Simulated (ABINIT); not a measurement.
**Quasiparticle gap of Ag2S (P2_1/c) in ABINIT**

How does a plane-wave GW calculation on Ag2S (P2_1/c) run from the first input to the gap?

Main program and level: ABINIT 10.8.3; LDA and many-body steps on it, plane waves.

This is a report of a sequence of runs, with most program output left out.

### 1. Set-up

Symmetry: P2_1/c, No. 14, monoclinic system. Conventional cell: a = 4.231 Å, b = 6.930 Å, c = 8.290 Å, α = 90.00°, β = 110.70°, γ = 90.00°. Ag has 3 S at 2.48 to 3.03 Å nearest. Ag has 4 S at 2.55 to 2.99 Å nearest. Nearest to S lie 7 Ag at 2.48 to 3.03 Å. Farther neighbours and most contacts between anions are not listed.

Structure file:

```cif
data_structure
_symmetry_space_group_name_H-M 'P2_1/c'
_symmetry_Int_Tables_number 14
_cell_length_a 4.2310
_cell_length_b 6.9300
_cell_length_c 8.2904
_cell_angle_alpha 90.000
_cell_angle_beta 110.698
_cell_angle_gamma 90.000
_cell_volume 227.39
loop_
_atom_site_label
_atom_site_type_symbol
_atom_site_symmetry_multiplicity
_atom_site_Wyckoff_symbol
_atom_site_fract_x
_atom_site_fract_y
_atom_site_fract_z
_atom_site_occupancy
Ag1 Ag 4 e 0.45620 0.98310 0.69250 1
Ag2 Ag 4 e 0.85350 0.67870 0.56380 1
S1 S 4 e 0.23880 0.76200 0.86940 1
```

The cell and positions come from the Crystallography Open Database and are kept as given unless a step says otherwise.

### 2. Ground state

This step: ABINIT 10.8.3; DFT, LDA, plane waves, norm-conserving pseudopotentials.

The ground-state density comes first.

The input, run.abi:

```
acell 3*1.0 Angstrom
rprim 
  4.231000000000 0.000000000000 0.000000000000
  0.000000000000 6.930000000000 -0.000000000000
  -2.930223643900 -0.000000000000 7.755264427900
ntypat 2
znucl 47 16
natom 12
typat 1 1 1 1 1 1 1 1 2 2 2 2
xred 
  0.456200000000 0.983100000000 0.692500000000
  0.543800000000 0.483100000000 0.807500000000
  0.543800000000 0.016900000000 0.307500000000
  0.456200000000 0.516900000000 0.192500000000
  0.853500000000 0.678700000000 0.563800000000
  0.146500000000 0.178700000000 0.936200000000
  0.146500000000 0.321300000000 0.436200000000
  0.853500000000 0.821300000000 0.063800000000
  0.238800000000 0.762000000000 0.869400000000
  0.761200000000 0.262000000000 0.630600000000
  0.761200000000 0.238000000000 0.130600000000
  0.238800000000 0.738000000000 0.369400000000
pp_dirpath "pseudos"
pseudos "Ag.upf, S.upf"
ecut 39
ngkpt 4 4 2
nshiftk 1
shiftk 0 0 0
kptopt 1
chksymbreak 0
nband 98
occopt 1
tolvrs 1e-08
nstep 60
prtwf 0
optforces 0
optstress 0
indata_prefix "in"
outdata_prefix "out"
tmpdata_prefix "tmp"
```

The run is started by

```sh
OMP_NUM_THREADS=1 mpirun -n 16 abinit run.abi > log
```

It took 5.3 min on 16 MPI ranks of Arm Neoverse V1, shared host; peak memory 2.6 GiB.

This step gave:

```yaml
total_energy: -34942.2602 eV
gap: 0.5989 eV
k_of_the_valence_top: 0, 0, 0
k_of_the_conduction_bottom: 0, 0, 0
least_direct_gap: 0.5989 eV
```

The gap is direct, at Γ.

### 3. Bands along the symmetry lines

Levels along a band path, at the cheap level, show where the edges lie and whether the meshes to come will hold them.

run.abi: that of step 2 with these lines changed.

```diff
@@ -25,14 +25,45 @@
 ecut 39
-ngkpt 4 4 2
-nshiftk 1
-shiftk 0 0 0
-kptopt 1
-chksymbreak 0
-nband 98
-occopt 1
-tolvrs 1e-08
-nstep 60
+iscf -2
+irdden 1
+kptopt 0
+nkpt 31
+kpt 
+  0.00000000 0.00000000 0.00000000
+  0.00000000 0.16666667 0.00000000
+  0.00000000 0.33333333 0.00000000
+  0.00000000 0.50000000 0.00000000
+  0.00000000 0.50000000 0.16666667
+  0.00000000 0.50000000 0.33333333
+  0.00000000 0.50000000 0.50000000
+  0.00000000 0.33333333 0.50000000
+  0.00000000 0.16666667 0.50000000
+  0.00000000 0.00000000 0.50000000
+  0.00000000 0.00000000 0.33333333
+  0.00000000 0.00000000 0.16666667
+  0.00000000 0.00000000 0.00000000
+  -0.16666667 0.00000000 0.16666667
+  -0.33333333 0.00000000 0.33333333
+  -0.50000000 0.00000000 0.50000000
+  -0.50000000 0.16666667 0.50000000
+  -0.50000000 0.33333333 0.50000000
+  -0.50000000 0.50000000 0.50000000
+  -0.33333333 0.50000000 0.33333333
+  -0.16666667 0.50000000 0.16666667
+  0.00000000 0.50000000 0.00000000
+  -0.16666667 0.50000000 0.00000000
+  -0.33333333 0.50000000 0.00000000
+  -0.50000000 0.50000000 0.00000000
+  -0.50000000 0.33333333 0.00000000
+  -0.50000000 0.16666667 0.00000000
+  -0.50000000 0.00000000 0.00000000
+  -0.33333333 0.00000000 0.00000000
+  -0.16666667 0.00000000 0.00000000
+  0.00000000 0.00000000 0.00000000
+istwfk *1
+nband 95
+nbdbuf 2
+tolwfr 1e-08
+nstep 40
 prtwf 0
-optforces 0
-optstress 0
+prtvol 0
 indata_prefix "in"
```

The job ended after 2.7 min (16 MPI ranks; peak memory 2.6 GiB).

This step gave:

```
gap                        : 0.5739 eV
k of the valence top       : -0.1667, 0, 0
k of the conduction bottom : 0, 0, 0
least direct gap           : 0.5989 eV
```

The gap is 0.574 eV, −0.025 eV from the run before at this level.

The electronic bands at the labelled points (eV, zero at the top of the highest filled band):

| point | band 85 | band 86 | band 87 | band 88 | band 89 | band 90 | band 91 | band 92 |
| --- | --- | --- | --- | --- | --- | --- | --- | --- |
| Γ | -0.74 | -0.58 | -0.12 | -0.03 | 0.57 | 0.86 | 2.35 | 2.83 |
| Z | -0.56 | -0.56 | -0.10 | -0.10 | 1.09 | 1.09 | 1.47 | 1.47 |
| D | -0.54 | -0.54 | -0.36 | -0.36 | 1.84 | 1.84 | 1.94 | 1.94 |
| B | -0.72 | -0.72 | -0.31 | -0.31 | 1.48 | 1.48 | 2.36 | 2.36 |
| Γ | -0.74 | -0.58 | -0.12 | -0.03 | 0.57 | 0.86 | 2.35 | 2.83 |
| A | -1.40 | -1.40 | -0.62 | -0.62 | 2.36 | 2.36 | 2.79 | 2.79 |
| E | -0.72 | -0.72 | -0.65 | -0.65 | 2.21 | 2.21 | 2.84 | 2.84 |
| Z | -0.56 | -0.56 | -0.10 | -0.10 | 1.09 | 1.09 | 1.47 | 1.47 |
| C2 | -1.03 | -1.03 | -0.30 | -0.30 | 1.05 | 1.05 | 2.28 | 2.28 |
| Y2 | -0.99 | -0.93 | -0.30 | -0.21 | 0.89 | 1.63 | 1.76 | 2.38 |
| Γ | -0.74 | -0.58 | -0.12 | -0.03 | 0.57 | 0.86 | 2.35 | 2.83 |

### 4. Empty states on the mesh, 2×2×2 mesh, 501 bands

The sums over transitions need many empty states on a uniform mesh; this step solves for them.

The input, run.abi:

```
acell 3*1.0 Angstrom
rprim 
  4.231000000000 0.000000000000 0.000000000000
  0.000000000000 6.930000000000 -0.000000000000
  -2.930223643900 -0.000000000000 7.755264427900
ntypat 2
znucl 47 16
natom 12
typat 1 1 1 1 1 1 1 1 2 2 2 2
xred 
  0.456200000000 0.983100000000 0.692500000000
  0.543800000000 0.483100000000 0.807500000000
  0.543800000000 0.016900000000 0.307500000000
  0.456200000000 0.516900000000 0.192500000000
  0.853500000000 0.678700000000 0.563800000000
  0.146500000000 0.178700000000 0.936200000000
  0.146500000000 0.321300000000 0.436200000000
  0.853500000000 0.821300000000 0.063800000000
  0.238800000000 0.762000000000 0.869400000000
  0.761200000000 0.262000000000 0.630600000000
  0.761200000000 0.238000000000 0.130600000000
  0.238800000000 0.738000000000 0.369400000000
pp_dirpath "pseudos"
pseudos "Ag.upf, S.upf"
ecut 39
ngkpt 2 2 2
nshiftk 1
shiftk 0 0 0
kptopt 1
chksymbreak 0
iscf -2
irdden 1
istwfk *1
nband 501
nbdbuf 44
tolwfr 1e-09
nstep 60
prtvol 0
indata_prefix "in"
outdata_prefix "out"
tmpdata_prefix "tmp"
```

The run is started by

```sh
OMP_NUM_THREADS=2 mpirun -n 8 abinit run.abi > log
```

It took 9.4 min on 8 MPI ranks; peak memory 2.3 GiB.

This step gave:

```
gap                                                           : 0.5989 eV
k of the valence top                                          : 0, 0, 0
k of the conduction bottom                                    : 0, 0, 0
least direct gap                                              : 0.5989 eV
k points computed                                             : 8
lowest point of the top converged band, above the valence top : 70.9692 eV
```

On this mesh the gap is 0.599 eV.

### 5. Screening, 2×2×2 mesh, 457 bands, screening to 176.9 eV

The RPA dielectric matrix is built and inverted for each q.

This step: RPA screening on LDA, plane waves, norm-conserving pseudopotentials.

run.abi: that of step 4 with these lines changed.

```diff
@@ -30,10 +30,11 @@
 chksymbreak 0
-iscf -2
-irdden 1
 istwfk *1
-nband 501
-nbdbuf 44
-tolwfr 1e-09
-nstep 60
-prtvol 0
+occopt 1
+irdwfk 1
+optdriver 3
+nband 457
+ecuteps 6.5
+inclvkb 2
+awtr 1
+symchi 1
 indata_prefix "in"
@@ -41 +42,2 @@
 tmpdata_prefix "tmp"
+gwmem 10
```

The run is started by

```sh
OMP_NUM_THREADS=1 mpirun -n 16 abinit run.abi > log
```

Elapsed: 27 min, on 16 MPI ranks; peak memory 9.9 GiB; 7.2 h of CPU time.

This step gave:

| Item | Value |
| --- | --- |
| ε∞ with local fields, on this mesh, along the program's q direction | 30.56 |
| the same without local fields | 32.51 |
| plasma frequency | 32.67 eV |
| plane waves in the screening matrix | 1235 |

Local fields lower ε∞ by 6 %. On a Γ-centred mesh this coarse the value itself is usually too large, while a short band sum pulls it down.

### 6. Self-energy, 2×2×2 mesh, 457 bands, screening to 176.9 eV

The self-energy is evaluated for the states that the input lists, and the levels follow from it, in one-shot runs by the linearised quasiparticle equation.

This step: G0W0 on LDA, plane waves, norm-conserving pseudopotentials.

run.abi: that of step 5 with these lines changed.

```diff
@@ -33,8 +33,15 @@
 irdwfk 1
-optdriver 3
+optdriver 4
 nband 457
+gwcalctyp 0
+ecutsigx 39
+symsigma 1
+nkptgw 1
+kptgw 
+  0.0000000000 0.0000000000 0.0000000000
+bdgw 
+  87 90
 ecuteps 6.5
-inclvkb 2
-awtr 1
-symchi 1
+irdscr 1
+ppmodel 1
 indata_prefix "in"
```

Run time: 73 s. Hardware: 16 MPI ranks; peak memory 15 GiB; 20 min of CPU time.

Numbers from this step:

- G0W0 gap on the points computed: 0.9580 eV
- starting gap on the mesh: 0.5989 eV
- k of the valence top: 0, 0, 0
- k of the conduction bottom: 0, 0, 0
- Z at the valence top: 0.795
- Z at the conduction bottom: 0.8
- least direct G0W0 gap on the computed points: 0.9580 eV

The gap on the mesh goes from 0.60 eV to 0.96 eV, a correction of +0.36 eV.

Limits: finite bands, cutoff and mesh; d shell near the gap, gap tends to lie low; no spin-orbit coupling; coarse k mesh. v1 is the top filled band, c1 the lowest empty one. Levels before and after the correction, in eV, zero at the valence-band top of each column:

|  | conduction bottom | valence top |
| --- | --- | --- |
| Kohn-Sham | 0.60 | 0.00 |
| G0W0 | 0.96 | 0.00 |

|  | level | energy (eV) |
| --- | --- | --- |
| Kohn-Sham | Γ v2 | -0.091 |
| Kohn-Sham | Γ v1 | 0.000 |
| Kohn-Sham | Γ c1 | 0.599 |
| Kohn-Sham | Γ c2 | 0.884 |
| G0W0 | Γ v2 | -0.149 |
| G0W0 | Γ v1 | 0.000 |
| G0W0 | Γ c1 | 0.958 |
| G0W0 | Γ c2 | 1.445 |

### 7. Where the time went

Times are wall times on the hardware named with each run, good to a factor of about two.

| step | time | share | memory (GiB) |
| --- | --- | --- | --- |
| ground state | 5.3 min | 12 % | 2.6 |
| bands along the symmetry lines | 2.7 min | 6 % | 2.6 |
| empty states on the mesh | 9.4 min | 21 % | 2.3 |
| screening | 27 min | 59 % | 9.9 |
| self-energy | 73 s | 3 % | 15 |

### 8. What came out

| Item | Value |
| --- | --- |
| LDA gap | 0.57 eV, indirect (only 25 meV under the direct gap) |
| G0W0 gap on the mesh | 0.96 eV |
| G0W0 gap over the zone (rigid shift) | 0.93 eV |
| GW settings | 2×2×2 mesh, 457 bands, screening to 176.9 eV, Godby-Needs plasmon pole |
| known limits | not at the basis limit; mesh may overstate the screening; d shell near the gap, gap tends to lie low; no spin-orbit coupling; coarse k mesh |

In words: G0W0 moves the gap on the mesh from 0.60 eV to 0.96 eV (+0.36 eV), with Z of 0.80 and 0.80 at the edges. The mesh misses the band edges by 0.03 eV in all; a rigid shift gives 0.93 eV for the zone. Local fields lower the RPA ε∞ on this mesh from 32.51 to 30.56; a Γ-centred mesh this coarse tends to raise both, most where the direct gap is narrow, while a short band sum lowers them. Only 1 of the mesh's irreducible points was corrected, so a valley elsewhere could overtake. The dearest step here is «screening». Bands and cutoff are finite, so the gap is not at the basis limit. The miss can reach some tenths of an eV and take either sign; the mesh is an error of its own. In the G0W0 run levels were corrected at 1 k point alone, so a gap called «on the mesh» is the least over those, and an edge elsewhere would be missed. The 2×2×2 mesh is coarse for this cell, which bears on the long-range parts of exchange and screening. The RPA ε∞ on this mesh reaches over 25; with a narrow direct gap a coarse mesh can overstate it, and the correction is then too small. A d shell, filled or nearly so, lies near the gap. One-shot GW converges very slowly in bands there, not always from below, and on a semilocal start the gap tends to come out low; starts rich in exact exchange can overshoot instead. The many-body steps are scalar-relativistic: spin-orbit coupling is not in them.

[Paths, hosts, dates, memory and timing lines, banners, echoed tables and standing remarks are left out of the program output.]

[Logs are printed without paths, hosts, clocks, repeated set-up lines and the standing remarks that a program may print on its own settings, such as how far it seeks lower states.]

[Runs of the session that timed out or met a known fault of the program may be left out.]

[Hosts, paths, dates, database ids (printed as entryN), source tags and the programs' standing remarks are cut or masked in the printed files.]

[G0W0 gaps are taken among the corrected bands and points alone; a level outside them can change the order at an edge.]

[Where the unnamed code stands beside ABINIT at settings called matched, ABINIT's density can come from a denser mesh and the files from another edition; pairs whose starting gaps differed by over 0.03 eV were left out, so agreement reads better than it is.]
